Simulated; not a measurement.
# The complex V_N-Sb_Al in AlN (F-43m) at charge +1, part 2 of 2

Aim: the structure, spin and electronic states of V_N-Sb_Al in AlN (F-43m) with charge +1. The model is a cell of 54 host atoms with 1 site emptied and Sb put on another atom's site.

Plane-wave PAW DFT, r2SCAN; relaxation and single points of a defect supercell at fixed charge in a uniform background.

So far: The structure; Relaxation, r2SCAN.

**3. Levels and charges at this geometry**

Level of this step: plane-wave PAW DFT, r2SCAN; single point of a charged defect supercell on the structure relaxed with r2SCAN; PAW set soft_1.

The relaxed structure is kept and the sampling changed to a 2×2×2 shifted mesh. This run also reports how far each state near the gap is spread.

The sampling is now a 2×2×2 shifted mesh.

File qp1.point/input.yaml:

```yaml
crystal:
  checkpoint: "../qp1.relax.run"
  host: checkpoint
total_charge: 1
basis:
  ecutwfc: 500
  xc_grid: 2
hamiltonian:
  xc: r2scan
  pseudopotentials: { kind: paw, paw: { folder: soft_1 } }
kpoints:
  mp_grid: { grid: [2, 2, 2], shift: [0.5, 0.5, 0.5] }
scf:
  occupations: { method: fermi_dirac, width: 0.01 }
  max_iter: 60
output:
  forces: true
  eigenvalues: true
  charged_corrections:
    epsilon: 4.64
    static_epsilon: 8.51
    defect_position: [0.375, 0.375, 0.541667]
  eigenstates: { localisation: true }
  populations: true
checkpoint:
  read: "../qp1.relax.run"
  write: "../qp1.point.run"
  compress: false
  write_wavefunctions: false
  write_every: 100000
```

Started as:

```bash
dft run input.yaml --threads 4 --pin off --max-ram 7536MiB --backend cpu --events-out ev --progress --plain --runs-dir out
```

Numbers of over 12 decimals in the logs are rounded to 6 here.

What it wrote:

```text
[...]
crystal.checkpoint: the structure is that of <dir>, a `relax` run, at its step 7: its result, under r2scan at a charge of 1 e; 53 atoms read, 0 with a starting moment; crystal.structure_sha256 for this input is
[...]
Crystal: 53 atoms, lattice volume = 563.102 Å³
Basis set: ecut = 500 eV, 14331 PW (Γ), exchange–correlation on 144×144×144 points (8 copies of the dense FFT grid, shifted against one another)
Bands: 164, of which v1, the nominal top of the filled ones, is band 111 counted from 1 (110 counted from 0)
Symmetry: 1 space group operations
[...]
k-points: 4 of 8 (time reversal used)
[...]
SCF iter   8: F=-30641.178135 eV  HF=-30641.178135 eV  |F-HF|=2.03e-9  |Δ(HF+E_count)|=   5.58e-8  Δρ=1.42e-6  dr2=1.28e-8  dr2_τ=9.15e-10  ethr=4.50e-11  ⟨swp⟩=10.0  Hψ=3241  notcnv=0
SCF 1 converged in 8 iterations: F = -30641.178135 eV  dr2 = 1.28e-8
[...]
SCF converged after 8 iterations
Free energy (F): -30641.178135 eV
[...]
Internal energy: -30641.178135 eV  (E = F + TS)
E sigma→0 (E₀):  -30641.178135 eV
Fermi energy:    10.176280 eV
[...]
--- Forces (eV/Å), atoms counted from 1 ---
  atom   1  Al     0.05478950     0.05386511     0.06438423
  atom   2  N     -0.03451814    -0.03420086    -0.03890141
  [... 9 atoms left out ...]
  atom  12  N      0.25327557    -0.02242523    -0.02573165
  [... 11 atoms left out ...]
  atom  24  N     -0.02323523     0.25372381    -0.02368996
  [... 2 atoms left out ...]
  atom  27  Al     0.02756960     0.02516088     0.02972809
  atom  28  Sb    -0.11002311    -0.10941602    -0.14579578
  atom  29  N     -0.29160506    -0.29103054    -0.03346852
  [... 2 atoms left out ...]
  atom  32  Al    -0.11942055     0.10534581     0.09369581
  atom  33  N      0.06716035     0.01053425    -0.04061847
  [... 5 atoms left out ...]
  atom  39  N     -0.03780227    -0.02223585     0.02906422
  [... 4 atoms left out ...]
  atom  44  Al     0.10597991    -0.11561527     0.09715809
  atom  45  N      0.00970461     0.06425423    -0.04307434
  [... 8 atoms left out ...]
  max |Σ_I F_I| component: 9.07e-3 eV/Å
--- Charged-cell corrections in eV (Makov–Payne, q = +1.000 e, ε = 4.640 of the electrons, 8.510 with the ions) ---
[...]
E_corr1          = +0.542727  (monopole, q²α_M/2εL)
  F Makov-Payne    = n/a  (the rows are of the electrons' constant alone; dft place-levels tells what screens the charge)
[...]
--- Band table (eV) ---
[...]
[... further k-points left out ...]
--- Löwdin populations: 53 sites ---
  site symbol       q [e]
     0     Al      1.8738
     1      N      6.0434
  [... 9 atoms left out ...]
    11      N      5.9777
  [... 11 atoms left out ...]
    23      N      5.9776
  [... 2 atoms left out ...]
    26     Al      2.1825
    27     Sb     13.7229
    28      N      6.0007
  [... 2 atoms left out ...]
    31     Al      2.1296
    32      N      6.0159
  [... 5 atoms left out ...]
    38      N      6.0209
  [... 4 atoms left out ...]
    43     Al      2.1303
    44      N      6.0159
  [... 8 atoms left out ...]
  spilling = 0.007751 (of n_electrons = 222.000000)
```

Run time: 31 s. Hardware: 4 threads of Intel Xeon Platinum 8223CL at 3.00GHz (Skylake/Cascade Lake), shared host; peak memory 2.6 GiB.

In the SCF lines HF is the Harris–Foulkes energy and dr2 the Hartree energy of the density residual, in eV; the loop may stop once dr2 is under the threshold and the program's other checks hold. Hψ counts applications of the Hamiltonian.

Under r2SCAN at a 2×2×2 shifted mesh the largest force component on this structure is 0.29 eV/Å, so it isn't at rest in these settings.

States next to the filling edge at the first k-point, on the run's own zero (eigenstates.tsv). The participation number counts the atoms that a state is spread over, of 53; bands count from 0.

| spin | band | energy (eV) | occupation | participation | largest share on | share |
| --- | --- | --- | --- | --- | --- | --- |
| both | 105 | 6.575 | 2.00 | 30.0 | N51 | 0.06 |
| both | 106 | 6.643 | 2.00 | 29.1 | N49 | 0.08 |
| both | 107 | 6.659 | 2.00 | 27.7 | N49 | 0.07 |
| both | 108 | 6.870 | 2.00 | 24.7 | N14 | 0.08 |
| both | 109 | 6.892 | 2.00 | 24.5 | N51 | 0.08 |
| both | 110 | 9.765 | 2.00 | 10.6 | Al27 | 0.16 |
| both | 111 | 11.038 | 0.00 | 10.8 | Sb28 | 0.23 |
| both | 112 | 11.080 | 0.00 | 14.1 | Sb28 | 0.17 |
| both | 113 | 11.892 | 0.00 | 35.3 | Sb28 | 0.09 |
| both | 114 | 11.929 | 0.00 | 29.9 | Al27 | 0.10 |
| both | 115 | 12.054 | 0.00 | 44.6 | Sb28 | 0.05 |

Under r2SCAN at the first k-point of a 2×2×2 shifted mesh, the highest filled state is spread over 11 of 53 atoms, and the lowest empty one, 1.27 eV above it, is spread over 11 of 53 atoms.

Löwdin populations of the atoms near the centre, and their excess over far atoms of the same element, which can also hold differences between inequivalent host sites (the log counts sites from 0):

| atom | distance from the centre (Å) | electrons | excess |
| --- | --- | --- | --- |
| Sb28 | 0.85 | 13.723 | - |
| Al44 | 2.42 | 2.130 | 0.254 |
| Al32 | 2.42 | 2.130 | 0.253 |
| Al27 | 2.42 | 2.182 | 0.306 |
| N24 | 2.46 | 5.978 | -0.065 |
| N12 | 2.46 | 5.978 | -0.065 |
| N29 | 2.62 | 6.001 | -0.042 |
| N45 | 3.17 | 6.016 | -0.027 |

From the caveats of place-levels on the r2SCAN run of this state at a 2×2×2 shifted mesh, each cut to its opening words:

- charge +1: it parts from the run at its places by a charge that spreads by about 1.5 Å along one vector (1.3 Å or more is wide), by its potential at epsilon 4.64, taken [...]
- charge +1: its displacements don't fall off away from the defect: farther atoms stand 0.025 Å off the host's places

**4. Results**

```yaml
charge: +1
total_moment: none, the run has no spin polarisation
energy_gained_in_the_first_finished_relaxation_of_this_state_as_set_up: 2.93 eV, from the randomly displaced start
largest_displacement_from_the_ideal_sites: 0.25 Å
atoms_nearest_to_the_centre: Sb 0.85, Al 2.42, Al 2.42, Al 2.42, N 2.46, N 2.46 Å
highest_filled_state_at_the_first_k_point: spread over 11 of 53 atoms
lowest_empty_state_at_the_first_k_point: 1.27 eV above it, spread over 11 of 53 atoms
```

At charge +1 the cell relaxes by 2.93 eV from its start (a figure that depends in part on that start) in its first finished relaxation; after the last one (r2SCAN) atoms stand up to 0.25 Å from the ideal sites; at the first k-point the highest filled state is spread over 11 of 53 atoms and the lowest empty one lies 1.27 eV above it. place-levels (r2SCAN) holds charge +1 at 0 μB (lowest) and 2 μB (0.07 eV over the lowest), and puts (+2/+1) at 2.21 eV and (+1/0) at 2.75 eV above the valence top, with a gap of 3.92 eV. The energy fell by 2.928 eV from the randomly displaced start; against the sites as typed, N29 ends farthest off, by 0.25 Å, once the mean shift is taken out. Against a neutral run at the same places, place-levels reads the difference in charge as wide (1.49 Å where it is widest against the cell, wide from 1.31 Å); the carrier so read can be that of either run. Keep in mind: r2SCAN makes the gap too small and tends to spread out bound carriers; spin–orbit coupling, which can matter with heavy atoms, is left out; force components of up to 0.29 eV/Å remain in a run at the final settings.

[Logs are printed without paths, hosts, clocks, repeated set-up lines and the standing remarks that a program may print on its own settings, such as how far it seeks lower states.]

[Hosts, paths, dates, database ids (printed as entryN), source tags and the programs' standing remarks are cut or masked in the printed files.]

[A defect's name tells the site on which it was built; relaxed atoms can leave that site.]

[For some hosts the program warned that the k-mesh of the response run may be too coarse for force constants and the static dielectric constant; such warnings are not shown here.]
